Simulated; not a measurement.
# Mo (Im-3m): ballistic conductance, part 2 of 3

Is Mo (Im-3m) a good ballistic conductor?

unnamed code; plane-wave DFT, r2SCAN, PAW files; ballistic transport by layer matching (Landauer), zero bias.

So far, lead conductance per cell (G₀): step 3 (current along the normal of (100)) 1.56.

**4. Current along the normal of (110)**

The cell is set up so that its first two vectors span the (110) plane. A perfect crystal passes every channel, so the count of right-moving states at the Fermi level is the result.

This run holds the same structure in another cell (a 3.147 → 2.725 Å, b 3.147 → 2.725 Å, c 3.147 → 4.450 Å, γ 90.0 → 109.5°).

File input.yaml:

```yaml
crystal:
  lattice:
    - [2.7252347214, 0.0, 0.0]
    - [-0.9084115738, 2.5693759358, 0.0]
    - [0.0, 0.0, 4.4502896645]
  atoms:
    - { symbol: Mo, position: [0.0, 0.0, 0.0] }
    - { symbol: Mo, position: [0.5, 0.5, 0.5] }
hamiltonian:
  xc: r2scan
scf:
  occupations: { method: fermi_dirac, width: 0.05 }
kpoints:
  mp_grid: { grid: [15, 15, 9] }
output:
  transmission:
    leads: [[0, 0]]
    kmesh: [32, 32]
    e_range: [-0.27, 0.27]
    de: 0.036
```

Run with:

```bash
> dft run input.yaml --threads 2 --pin off --max-ram 4096MiB --backend cpu --events-out ev --progress --plain --runs-dir out
```

Numbers of over 12 decimals in the logs are rounded to 6 here.

Log:

```text
[...]
Crystal: 2 atoms, lattice volume = 31.162 Å³
Basis set: ecut = 500 eV, 773 PW (Γ), exchange–correlation on 80×80×144 points (64 copies of the dense FFT grid, shifted against one another)
Bands: 18, of which v1, the nominal top of the filled ones, is band 14 counted from 1 (13 counted from 0)
Symmetry: 16 space group operations
[...]
k-points: 320 of 2025
[...]
SCF iter   1: F=—  HF=-9935.198610 eV  |F-HF|=—  |Δ(HF+E_count)|=         —  Δρ=9.47e-3  dr2=2.14e-2  dr2_τ=4.05e-2  ethr=1.77e-3  ⟨swp⟩=5.3  Hψ=26691  notcnv=0
[...]
SCF iter   6: F=-9935.198639 eV  HF=-9935.198639 eV  |F-HF|=9.71e-10  |Δ(HF+E_count)|=   6.48e-8  Δρ=4.49e-6  dr2=1.92e-9  dr2_τ=5.11e-10  ethr=1.98e-10  ⟨swp⟩=1.1  Hψ=16658  notcnv=0
SCF 1 converged in 6 iterations: F = -9935.198639 eV  dr2 = 1.92e-9
[...]
transmission: 224 of 2184 steps passed
transmission: 440 of 2184 steps passed
[...]
transmission: 2184 of 2184 steps passed
SCF converged after 6 iterations
Free energy (F): -9935.198639 eV
[...]
Internal energy: -9935.189476 eV  (E = F + TS)
E sigma→0 (E₀):  -9935.194058 eV
Entropy (-TS):   -0.009163 eV (-4.582 meV/atom)
Fermi energy:    21.126532 eV
[...]
--- Band table (eV; the first three rows and the last of 320) ---
  k-point 0: bands = [... 10 lower, 17.5425, 19.7034, 19.7052, 19.7066, 22.7154, 23.0309, 23.0474, 23.0485]
  k-point 1: bands = [... 10 lower, 17.5955, 19.6241, 19.6910, 19.8379, 22.2498, 22.9237, 23.0483, 23.0919]
  k-point 2: bands = [... 10 lower, 17.7514, 19.3949, 19.6312, 20.2357, 21.3376, 22.6469, 22.9885, 23.0568]
  k-point 319: bands = [... 10 lower, 17.2391, 18.1456, 19.7641, 20.9071, 21.3507, 21.7572, 25.4599, 25.6023]
--- Transmission ---
  basis      : 69 plane waves across, 8 finite elements along
  points     : 273, standing for a mesh of 32 x 32
[...]
crystal 0  : Mo2, at the sites [0, 0], period 4.4503 Å: whole cells are its period
[...]
filled         : 35.8 meV under the level at which it is neutral
    channels       : 1.064453e0 a spin
[...]
slowest decay  : 0.0138 /Å at (0.4062, 0.1250)
```

Run time: 1.8 min. Hardware: 2 threads of AMD EPYC 9R45, shared host; peak memory 0.55 GiB; 2.1 min of CPU time.

This step gave:

| Property | Result |
| --- | --- |
| free energy | -9935.1986 eV |
| energy at zero smearing | -9935.1941 eV |
| Fermi energy | 21.13 eV |
| cell area | 7.002 Å² |
| ballistic conductance of the lead | 1.18e15 S/m² |
| estimated errors of the lead's conductance | 0, 5.8, 0.1 % (band edges, k-mesh, distance from neutral) |
| lead conductance per cell | 1.062 G₀ |

Per spin. The open channels, zone mean, lead by energy, zero at the Fermi level:

```csv
energy (eV),"open channels, zone mean, lead"
-0.270,0.996
-0.234,0.992
-0.198,1.02
-0.162,1.00
-0.126,1.03
-0.090,1.04
-0.054,1.06
-0.018,1.06
0.018,1.06
0.054,1.04
0.090,1.04
0.126,1.06
0.162,1.08
0.198,1.11
0.234,1.19
0.270,1.24
```

Open channels over k1 and k2. At -0.0180 eV from the Fermi level (the log's summary may quote the solved energy on the other side of it).

Ten even steps from '_' (0.00) to '@' (3.56), each cell a mean:
```
++++++++++::::++__________--++++++++++++..________::::::==++++++
++++++++++::::++____________::++++++++++++________::::::::++++++
========::::====....____________========..________::::::::::::==
::::::::::++%%%%++++--________________..::::::::....::::::::::::
::======::####++++++++==..____________::::::::::::::__::::::::::
__________++++++++++++++++____________::::::::::::::::..________
__________..==++++++@@####**::::::::::::++++++::::::::::________
______________--++++%%%%%%++::::====::::==++++::::::::::__::::__
====____________....%%%%==::====++++====::----::::::::__==++++==
++++++::____________::::::++++++++++++++--::::__________++++++++
++++++++--__________::::==++++++++++++++++::::__________++++++++
++++++++++__________::::==++++++++++++++::::::____________--++++
++++++++++__........::::::++++++++++++--::****______________::++
____====__::::::::::++++--::::====::::==%%%%%%++++..____________
__________::::::::::++++++::::::::::::%%%%%%@@++++++--__________
__________::::::::::------::__________..++++**++++++++==________
..............::::::::::::::____________::++++++++++####..::::::
::::::::::::::__::::::::::::______________..==++++##%%##::------
====::::::::::::__........::::::::____________----++++::::======
++++====::::::::________==++++++++==______________==::::==++++++
++++++++--::::::________--++++++++++++::__________++::::++++++++
++++++++++::::::__________++++++++++++++__________--::::++++++++
```
Columns: k1 (b1) from -0.5 to 0.469; rows upwards: k2 (b2) from -0.5 to 0.469.

K parallel (0, 0); listed up to 1.5 Å⁻¹. The Im kz of the slowest decaying states by energy, zero at the Fermi level:

```csv
energy (eV),decay 1 (Å⁻¹),decay 2 (Å⁻¹),decay 3 (Å⁻¹)
-0.270,0.442,0.513,1.04
-0.234,0.440,0.519,1.03
-0.198,0.438,0.525,1.03
-0.162,0.436,0.531,1.02
-0.126,0.434,0.537,1.02
-0.090,0.432,0.542,1.01
-0.054,0.429,0.548,1.01
-0.018,0.426,0.553,1.00
0.018,0.423,0.558,0.997
0.054,0.420,0.563,0.992
0.090,0.416,0.568,0.986
0.126,0.413,0.573,0.980
0.162,0.409,0.578,0.975
0.198,0.405,0.582,0.969
0.234,0.401,0.587,0.963
0.270,0.396,0.591,0.957
```

The ballistic conductance of the lead is 1.2e15 S/m², 3.9 % under the 1.2e15 S/m² of the last finished run, within the error estimates, leads' steps apart, of 5.1 and 5.8 %.

**5. Current along the normal of (111)**

The cell is set up so that its first two vectors span the (111) plane. A perfect crystal passes every channel, so the count of right-moving states at the Fermi level is the result.

System of this step: Mo. Symmetry: Im-3m, No. 229, cubic system. The conventional cell has a = 3.147 Å, b = 3.147 Å, c = 3.147 Å, α = 90.00°, β = 90.00°, γ = 90.00°. Nearest to Mo lie 8 Mo at 2.73 Å. built on the (1 1 1) plane.

File input.yaml:

```yaml
crystal:
  lattice:
    - [4.4502896645, 0.0, 0.0]
    - [-2.2251448322, 3.8540639036, 0.0]
    - [0.0, 0.0, 2.7252347214]
  atoms:
    - { symbol: Mo, position: [0.0, 0.0, 0.0] }
    - { symbol: Mo, position: [0.3333333333, 0.6666666667, 0.3333333333] }
    - { symbol: Mo, position: [0.6666666667, 0.3333333333, 0.6666666667] }
hamiltonian:
  xc: r2scan
scf:
  occupations: { method: fermi_dirac, width: 0.05 }
kpoints:
  mp_grid: { grid: [10, 10, 14] }
output:
  transmission:
    leads: [[0, 0]]
    kmesh: [22, 22]
    e_range: [-0.27, 0.27]
    de: 0.036
```

Log:

```text
[...]
Crystal: 3 atoms, lattice volume = 46.742 Å³
Basis set: ecut = 500 eV, 1179 PW (Γ), exchange–correlation on 144×144×80 points (64 copies of the dense FFT grid, shifted against one another)
Bands: 26, of which v1, the nominal top of the filled ones, is band 21 counted from 1 (20 counted from 0)
Symmetry: 36 space group operations
[...]
k-points: 160 of 1400
[...]
SCF iter   1: F=—  HF=-14902.789597 eV  |F-HF|=—  |Δ(HF+E_count)|=         —  Δρ=9.62e-3  dr2=3.47e-2  dr2_τ=6.05e-2  ethr=1.77e-3  ⟨swp⟩=5.3  Hψ=15906  notcnv=0
[...]
SCF iter   6: F=-14902.788946 eV  HF=-14902.788946 eV  |F-HF|=1.12e-9  |Δ(HF+E_count)|=   6.86e-8  Δρ=3.72e-6  dr2=1.90e-9  dr2_τ=5.66e-10  ethr=1.83e-10  ⟨swp⟩=1.4  Hψ=12097  notcnv=0
SCF 1 converged in 6 iterations: F = -14902.788946 eV  dr2 = 1.90e-9
[...]
transmission: 24 of 208 steps passed
transmission: 44 of 208 steps passed
[...]
transmission: 208 of 208 steps passed
SCF converged after 6 iterations
Free energy (F): -14902.788946 eV
[...]
Internal energy: -14902.772378 eV  (E = F + TS)
E sigma→0 (E₀):  -14902.780662 eV
Entropy (-TS):   -0.016567 eV (-5.522 meV/atom)
Fermi energy:    21.192364 eV
[...]
--- Band table (eV; the first three rows and the last of 160) ---
  k-point 0: bands = [... 17 lower, 18.6753, 18.6753, 19.7010, 19.7031, 19.7031, 23.0423, 23.0423, 23.4592, ... 1 higher]
  k-point 1: bands = [... 17 lower, 18.7894, 18.7894, 19.6356, 19.6356, 19.8764, 22.9757, 22.9757, 23.4360, ... 1 higher]
  k-point 2: bands = [... 17 lower, 18.6851, 18.6851, 19.4263, 19.4263, 20.4061, 22.8459, 22.8459, 23.5929, ... 1 higher]
  k-point 159: bands = [... 17 lower, 18.5759, 19.3461, 19.5764, 19.5764, 21.3605, 21.7557, 21.7557, 25.7024, ... 1 higher]
--- Transmission ---
  basis      : 187 plane waves across, 4 finite elements along
  points     : 52, standing for a mesh of 22 x 22
[...]
crystal 0  : Mo3, at the sites [0, 0], period 2.7252 Å: whole cells are its period
[...]
filled         : 35.7 meV over the level at which it is neutral
    channels       : 2.743802e0 a spin
[...]
slowest decay  : 0.1027 /Å at (0.3182, 0.2727)
```

The job ended after 2.4 min (2 threads; peak memory 0.59 GiB).

Numbers from this step:

```yaml
free_energy: -14902.7889 eV
energy_at_zero_smearing: -14902.7807 eV
fermi_energy: 21.19 eV
cell_area: 17.15 Å²
ballistic_conductance_of_the_lead: 1.24e15 S/m²
estimated_errors_of_the_lead_s_conductance: 0, 4, 0.7 % (band edges, k-mesh, distance from neutral)
lead_conductance_per_cell: 2.744 G₀
```

Per spin. Table of open channels, zone mean, lead by energy, zero at the Fermi level:

```csv
energy (eV),"open channels, zone mean, lead"
-0.270,2.52
-0.234,2.52
-0.198,2.58
-0.162,2.56
-0.126,2.63
-0.090,2.76
-0.054,2.73
-0.018,2.71
0.018,2.74
0.054,2.81
0.090,2.82
0.126,2.84
0.162,2.98
0.198,3.12
0.234,3.30
0.270,3.39
```

Open channels over k1 and k2. At -0.0180 eV from the Fermi level (the log's summary may quote the solved energy on the other side of it).

Values, 12 rows by 16 columns, each cell a mean:
```
4.00 4.25 4.45 3.36 0.82 1.33 3.71 4.45 4.33 4.00 3.91 2.60 0.69 0.94 3.25 3.88
3.47 4.55 5.40 4.44 3.05 2.11 3.08 4.12 5.37 4.61 3.94 2.50 0.83 0.05 1.02 2.24
0.61 1.82 3.56 3.23 2.83 2.07 2.08 2.58 3.17 3.66 2.74 0.82 0.07 0.35 0.82 0.55
1.67 1.22 2.21 2.27 2.10 2.00 2.00 2.00 2.07 2.27 2.22 1.50 0.98 2.18 3.18 2.79
4.00 3.95 3.66 2.44 2.03 2.00 2.00 2.00 2.00 2.00 2.00 2.36 3.12 4.40 4.05 4.00
4.00 4.55 5.31 3.69 2.36 2.00 2.00 2.00 2.00 2.00 2.00 2.17 2.80 4.92 5.09 4.15
4.00 4.00 4.49 4.44 3.17 2.09 2.00 2.00 2.00 2.00 2.00 2.00 2.35 3.24 4.75 4.27
3.37 3.64 3.61 2.80 2.11 2.02 2.00 2.00 2.00 2.00 2.00 2.00 2.00 2.20 2.36 2.64
0.56 1.69 2.07 0.64 0.18 1.34 2.79 2.89 2.27 2.12 2.00 2.10 2.62 2.87 2.26 0.68
1.62 0.79 0.10 0.00 0.69 2.12 3.95 4.48 4.29 3.12 2.30 2.36 3.12 4.42 4.58 3.45
3.90 3.34 1.96 0.06 1.79 3.17 4.00 4.26 5.17 4.71 2.80 1.46 2.27 4.77 5.11 4.25
4.00 4.00 3.45 0.98 0.29 2.55 4.00 4.00 4.00 4.00 3.78 0.98 0.29 2.88 4.00 4.00
```
Columns: k1 (b1) from -0.5 to 0.455; rows upwards: k2 (b2) from -0.5 to 0.455.

K parallel (0, 0); listed up to 1.5 Å⁻¹. The Im kz of the slowest decaying states by energy, zero at the Fermi level:

```csv
energy (eV),decay 1 (Å⁻¹),decay 2 (Å⁻¹),decay 3 (Å⁻¹),decay 4 (Å⁻¹)
-0.270,0.427,0.527,0.590,1.15
-0.234,0.430,0.528,0.588,1.15
-0.198,0.432,0.529,0.586,1.14
-0.162,0.434,0.530,0.584,1.14
-0.126,0.437,0.530,0.582,1.14
-0.090,0.439,0.530,0.580,1.13
-0.054,0.441,0.531,0.577,1.13
-0.018,0.443,0.531,0.574,1.13
0.018,0.445,0.531,0.571,1.12
0.054,0.448,0.530,0.568,1.12
0.090,0.450,0.530,0.565,1.12
0.126,0.452,0.530,0.562,1.11
0.162,0.454,0.529,0.559,1.11
0.198,0.456,0.528,0.555,1.11
0.234,0.457,0.527,0.551,1.10
0.270,0.459,0.526,0.547,1.10
```

The ballistic conductance of the lead is 1.2e15 S/m², 5.4 % over the 1.2e15 S/m² of the last finished run, within the error estimates, leads' steps apart, of 5.8 and 4 %.

[end of part 2 of 3]

[Logs are printed without paths, hosts, clocks, repeated set-up lines and the standing remarks that a program may print on its own settings, such as how far it seeks lower states.]

[Hosts, paths, dates, database ids (printed as entryN), source tags and the programs' standing remarks are cut or masked in the printed files.]
